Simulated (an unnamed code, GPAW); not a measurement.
# ZnF2 (model structure): what the settings do to the optical spectrum

Settings are changed, step by step, from a base run on ZnF2 (model structure). The cell was made here by substitution or stacking, whether or not such a phase is known. The cell is first relaxed with the unnamed code.

Calculated with GPAW 26.7.0; DFT, RPBE, plane-wave PAW (GPAW data sets), scalar-relativistic, RPA, optical limit.

### 1. Set-up

The cell holds 3 atoms: 1 Zn and 2 F. Cell: a = 2.781 Å, b = 2.781 Å, c = 27.809 Å, α = 90.0°, β = 90.0°, γ = 90.0°. All Cl replaced by F in a single layer of ZnCl2. Vacuum lies along c. The height across the vacuum is the one that the program set for its solve, not the one typed.

### 2. Relaxation

The structure was built or cut out here, so it is relaxed before any spectrum is computed.

This step: DFT, RPBE, plane-wave PAW, default files, scalar-relativistic, relaxation (unnamed code).

Contents of input.yaml:

```yaml
crystal:
  lattice:
    - [2.78067485, 0.0, 0.0]
    - [0.0, 2.78067485, 0.0]
    - [0.0, 0.0, 18.6675]
  atoms:
    - { symbol: Zn, position: [0.0, 0.0, 0.5] }
    - { symbol: F, position: [0.5, 0.0, 0.55369536] }
    - { symbol: F, position: [0.0, 0.5, 0.44630464] }
  periodic: [true, true, false]
kpoints:
  mp_grid: { grid: [8, 8, 1] }
scf:
  occupations: { method: fermi_dirac, width: 0.05 }
hamiltonian:
  xc: rpbe
output:
  forces: true
  stress: true
  write_density: true
  write_potential: true
  elf: true
  volumetric_format: npy
relax:
  f_tol: 0.02
  max_steps: 50
  cell: {}
```

Command:

```sh
$ dft run input.yaml --threads 1 --pin off --max-ram 4096MiB --backend cpu --events-out ev --progress --plain --runs-dir out
```

Numbers of over 12 decimals in the logs are rounded to 6 here.

The log of the run:

```text
[...]
--- Relaxed structure (12 steps of the walk, 12 accepted, 4 SCFs on fresh bases) ---
  F+E_penalty+E_count = -4946.46252329 eV   max|allowed force component| = 6.221e-4 eV/Å   (the final SCF, on the basis selected at the relaxed cell)
  cell:  # Å, volume = 334.1795 Å³
    - [3.466521, 0, 0]
    - [0, 3.466521, 0.0]
    - [0, 0.0, 27.809433]
  atoms:
    - { symbol: Zn, position: [0, 0, 0.335633] }
    - { symbol: F, position: [0.500000, 0, 0.368498] }
    - { symbol: F, position: [0, 0.500000, 0.302767] }
[key lines of the parts left out:]
SCF converged after 8 iterations
Free energy (F): -4946.462523 eV
Fermi energy:    -6.325505 eV
P = ½ c Tr σ = 0.0123 N/m
```

Run time: 1.8 min. Hardware: 1 thread of Arm Neoverse V1, shared host; peak memory 0.46 GiB.

With the open boundary the program solves in a cell lengthened to 27.8 Å along the normal; volumes below are of that cell.

Step by step:

```
step  energy less that of the first step (eV)  largest force component (eV/Å)  volume (Å³)
   1                                   0.0000                          5.6670       215.03
   2                                  -1.4344                          2.7459       237.01
   3                                  -2.0482                          0.8965       259.53
   4                                  -2.1331                          0.2161       272.00
   5                                  -2.1370                          0.0762       272.28
   6                                  -2.1386                          0.0014       271.04
  7*                                  -2.3380                          0.0374       271.04
   8                                  -2.4463                          0.0107       292.19
   9                                  -2.4647                          0.0626       317.13
  10                                  -2.4688                          0.0148       314.71
 11*                                  -2.5411                          0.0027       314.71
  12                                  -2.5492                          0.0012       325.20
  13                                  -2.5466                          0.0021       332.36
 14*                                  -2.5598                          0.0008       332.36
  15                                  -2.5590                          0.0009       334.18
 16*                                  -2.5601                          0.0006       334.18
```

Relaxation steps marked * repeat the geometry before them on a plane-wave basis chosen anew for their cell, so energy and pressure can jump there.

The run keeps the 8 symmetry operations that it works with, so distortions that break them were not tested.

```
cell as run  before  after   change
      a (Å)   2.781  3.467  +24.7 %
      b (Å)   2.781  3.467  +24.7 %
```

The atoms that moved most (Å, along periodic axes as changes of fractional coordinates times the final cell, across vacuum about the mean position):

```
atom     dx     dy      dz  length
  F3  0.000  0.000   0.088   0.088
  F2  0.000  0.000  -0.088   0.088
```

Final coordinates:

```
Zn F
1.0
     3.46652    0.00000    0.00000
     0.00000    3.46652    0.00000
     0.00000    0.00000   27.80943
Zn F
1 2
Direct
  0.00000 0.00000 0.33563
  0.50000 0.00000 0.36850
  0.00000 0.50000 0.30277
```

The relaxation ends with a largest force component of 6.2e-4 eV/Å.

### 3. Ground state

The self-consistent density comes first; it also tells whether there is a gap, which decides the occupations and the need for a Drude term.

This step: DFT, RPBE, plane-wave PAW (GPAW data sets), scalar-relativistic, ground state (GPAW 26.7.0).

The cell differs from the one that the last finished run ended in (c 27.809 → 18.668 Å).

Contents of gs.py:

```python
from ase import Atoms
from ase.dft.bandgap import bandgap
from gpaw import GPAW, PW, FermiDirac

atoms = Atoms(['Zn', 'F', 'F'],
              cell=[[3.466521108600, 0.000000000000, 0.000000000000],
                    [0.000000000000, 3.466521108600, 0.000000000000],
                    [0.000000000000, 0.000000000000, 18.667500000000]],
              scaled_positions=[[1.000000000000, 1.000000000000, 0.500000000000],
                                [0.500000000000, 0.000000000000, 0.548960222800],
                                [1.000000000000, 0.500000000000, 0.451039777200]],
              pbc=[True, True, False])
atoms.calc = GPAW(mode=PW(500), xc='RPBE', kpts={'size': (7, 7, 1), 'gamma': True},
                  occupations=FermiDirac(0.05), maxiter=150, txt='gs.txt')
print('energy (eV)', atoms.get_potential_energy())
print('Fermi level (eV)', atoms.calc.get_fermi_level())
print('valence electrons', atoms.calc.get_number_of_electrons())
print('gap (eV)', bandgap(atoms.calc, output=None)[0])
print('direct gap (eV)', bandgap(atoms.calc, direct=True, output=None)[0])
atoms.calc.write('gs.gpw')
```

Command:

```sh
$ OMP_NUM_THREADS=1 python gs.py
```

The log of the run:

```text
__  _  _
 | _ |_)|_||  |
 |__||  | ||/\| - 26.7.0

Versions:
  Python: 3.12.14
  ASE:    3.29.0
  Numpy:  2.5.5
  Scipy:  1.18.1
  Libxc:  7.0.0

Input parameters:
  mode=PW(ecut=500.0),
  kpts=MonkhorstPack(size=(7, 7, 1), gamma=True),
  maxiter=150,
  occupations=Occupations(name='fermi-dirac', width=0.05, fixmagmom=False),
  xc=XC(name='RPBE')

Diagonalizing LCAO Hamiltonian
Converting LCAO to pw mode
   .--------.
[...]
|         15 |         1.247 |     0.000 |
|         16 |         1.956 |     0.000 |

Gap: 4.460 eV
Transition (v -> c):
  (s=0, k=2, n=12, [0.14, 0.14, 0.00]) -> (s=0, k=0, n=13, [0.00, 0.00, 0.00])
Direct/indirect transitions are different
Direct gap: 4.575 eV
Transition at: (s=0, k=0, n=12, [0.00, 0.00, 0.00])
vacuum-level: 1.466  # V

--- standard output ---
energy (eV) -10.344824
Fermi level (eV) -5.048497
valence electrons 26.0
gap (eV) 4.459904
direct gap (eV) 4.574571
[key lines of the parts left out:]
Converged in 11 steps
Free energy:     -10.344824
dipole moment: (-16.679630, -16.679630, 0.000003)  # |e|*Ang
```

Numbers from this step:

```
energy                 : -10.34 eV
Fermi energy           : -5.048 eV
gap on the k-mesh      : 4.460 eV
direct gap on the mesh : 4.575 eV
electrons              : 26
```

There is a gap, 4.46 eV on this mesh (points off the mesh can give less), so no carriers' term is needed.

### 4. Bands for the response

The response needs many more empty bands than the density does.

This step: DFT, RPBE, plane-wave PAW (GPAW data sets), scalar-relativistic, bands at fixed density (GPAW 26.7.0).

Contents of nscf.py:

```python
from ase.dft.bandgap import bandgap
from gpaw import GPAW, FermiDirac

calc = GPAW('gs.gpw').fixed_density(kpts={'size': (18, 18, 1), 'gamma': True}, nbands=57, convergence={'bands': 51},
                                    occupations=FermiDirac(0.001), txt='nscf.txt')
print('gap (eV)', bandgap(calc, output=None)[0])
print('direct gap (eV)', bandgap(calc, direct=True, output=None)[0])
print('top band over the Fermi level (eV)', min(calc.get_eigenvalues(kpt=k)[50] for k in range(len(calc.get_ibz_k_points()))) - calc.get_fermi_level())
calc.write('full.gpw', mode='all')
```

Command:

```sh
$ OMP_NUM_THREADS=1 python nscf.py
```

The log of the run:

```text
Diagonalizing LCAO Hamiltonian
Converting LCAO to pw mode
convergence criteria:
- Maximum integral of absolute [eigenst]ate change: 4e-08 eV^2 / valence electron
maximum number of iterations: 150

SCF iterations
|iter     |      energy | eigst |  dens |
|iter:   1||             | +3.88 |       |
|iter:   2||             | +2.71 |       |
|iter:   3||             | +1.92 |       |
[...]
|iter:  14||             | -6.18 |       |
|iter:  15||             | -6.81 |       |
|iter:  16||             | -7.50c|       |
SCF steps: 16
  __  _  _
 | _ |_)|_||  |
 |__||  | ||/\| - 26.7.0

Versions:
  Python: 3.12.14
  ASE:    3.29.0
  Numpy:  2.5.5
  Scipy:  1.18.1
  Libxc:  7.0.0

Input parameters:
  mode=PW(ecut=500.0),
  convergence={'bands': 51},
  gpts=array([18, 18, 98]),
  kpts=MonkhorstPack(size=(18, 18, 1), gamma=True),
  maxiter=150,
  nbands=57,
  occupations=Occupations(name='fermi-dirac', width=0.001, fixmagmom=False),
  parallel={},
  xc=XC(name='RPBE')

--- standard output ---
gap (eV) 4.462205
direct gap (eV) 4.574571
top band over the Fermi level (eV) 20.736161
```

Read-outs, printed or worked out from the files:

```
gap on the k-mesh : 4.462 eV
```

### 5. Dielectric function, RPA

Local fields let the induced charge screen the field inside the cell, which as a rule lowers ε, most along directions where the density is uneven.

This step: DFT, RPBE, plane-wave PAW (GPAW data sets), scalar-relativistic, RPA, optical limit (GPAW 26.7.0).

Contents of df.py:

```python
from gpaw.response.df import DielectricFunction

df = DielectricFunction('full.gpw', frequencies={'type': 'nonlinear', 'domega0': 0.03, 'omega2': 8},
                        ecut=50,
                        eta=0.05,
                        nbands=51,
                        truncation='2D',
                        txt='df.txt')
for direction in ['x', 'z']:
    df.get_polarizability(xc='RPA', direction=direction, filename=f'df_{direction}.csv')
```

Command:

```sh
$ OMP_NUM_THREADS=1 python df.py
```

The log of the run:

```text
Using integrator: PointIntegrator
NonLinearFrequencyDescriptor(from 0.000 to 45.857 eV, 454 points)
Nonperiodic BCs:  [False False  True]
Using integrator: PointIntegrator
NonLinearFrequencyDescriptor(from 0.000 to 45.857 eV, 454 points)
Nonperiodic BCs:  [False False  True]

Calculating chi0 body with:
    Ground state adapter containing:
    Number of spins: 1
    Number of kpoints: 324
    Number of irreducible kpoints: 55
    Number of completely occupied states: 13
    Number of partially occupied states: 13

    Linear response parametrization:
    q_c: [0.0, 0.0, 0.0]
[...]
Calculating chi0 optical extensions with:
    Ground state adapter containing:
    Number of spins: 1
    Number of kpoints: 324
    Number of irreducible kpoints: 55
    Number of completely occupied states: 13
    Number of partially occupied states: 13

    Linear response parametrization:
    Number of frequency points: 454
    Planewave cutoff: 50.0
    Number of bands: 51
    Number of planewaves: 157
    Broadening (eta): 0.05
Integrating chi0 head and wings.

Symmetries of q_c:
    Direct symmetries (Uq -> q): 8
    Indirect symmetries (TUq -> q): 8
In total 16 allowed symmetries.

55 groups of equivalent kpoints. 83.024691% reduction.

Integral kind: spectral function wings
```

Read-outs, printed or worked out from the files:

| Property | Result |
| --- | --- |
| static polarisability along x | 0.3457 Å |

The absorbance of the free sheet, E ∥ x has structure finer than the step of the table below, so its rows give means over 0.25 eV, whole bins alone (the curve runs from 0 to 15.0 eV). Peaks (eV: height): 7.496: 1.84, 7.788: 2.22, 9.088: 2.53, 10.306: 2.56, 11.029: 3.90, 14.402: 3.82, 14.865: 4.04.

Sum at mesh points, not converged in k; values under the direct gap are tails of Lorentzian lines. The absorbance of the free sheet, E ∥ x by photon energy; means over each step:

```
photon energy (eV)  absorbance of the free sheet, E ∥ x (%)
              1.00                                   3.3e-4
              1.25                                   5.4e-4
              1.50                                   8.0e-4
              1.75                                  0.00114
              2.00                                  0.00158
              2.25                                  0.00214
              2.50                                  0.00287
              2.75                                  0.00383
              3.00                                  0.00514
              3.25                                  0.00700
              3.50                                  0.00981
              3.75                                   0.0144
              4.00                                   0.0232
              4.25                                   0.0458
              4.50                                    0.226
              4.75                                     1.10
              5.00                                     1.26
              5.25                                     1.22
              5.50                                     1.15
              5.75                                    0.999
              6.00                                     1.14
              6.25                                     1.03
              6.50                                     1.06
              6.75                                     1.04
              7.00                                     1.15
              7.25                                     1.06
              7.50                                     1.52
              7.75                                     1.82
              8.00                                     1.57
              8.25                                     1.31
              8.50                                     1.42
              8.75                                     1.88
              9.00                                     2.43
              9.25                                     2.26
              9.50                                     2.29
              9.75                                     2.08
             10.00                                     2.16
             10.25                                     2.17
             10.50                                     2.24
             10.75                                     2.86
             11.00                                     3.59
             11.25                                     3.36
             11.50                                     3.26
             11.75                                     2.96
             12.00                                     2.72
             12.25                                     2.94
             12.50                                     2.89
             12.75                                     2.82
             13.00                                     2.90
             13.25                                     2.72
             13.50                                     2.66
             13.75                                     2.85
             14.00                                     2.87
             14.25                                     3.22
             14.50                                     3.42
             14.75                                     3.75
```

(Continued in part 2 of 2.)

[Machine, clock and banner lines and Python warnings are left out of the logs.]

[Logs are printed without paths, hosts, clocks, repeated set-up lines and the standing remarks that a program may print on its own settings, such as how far it seeks lower states.]

[Hosts, paths, dates, database ids (printed as entryN), source tags and the programs' standing remarks are cut or masked in the printed files.]
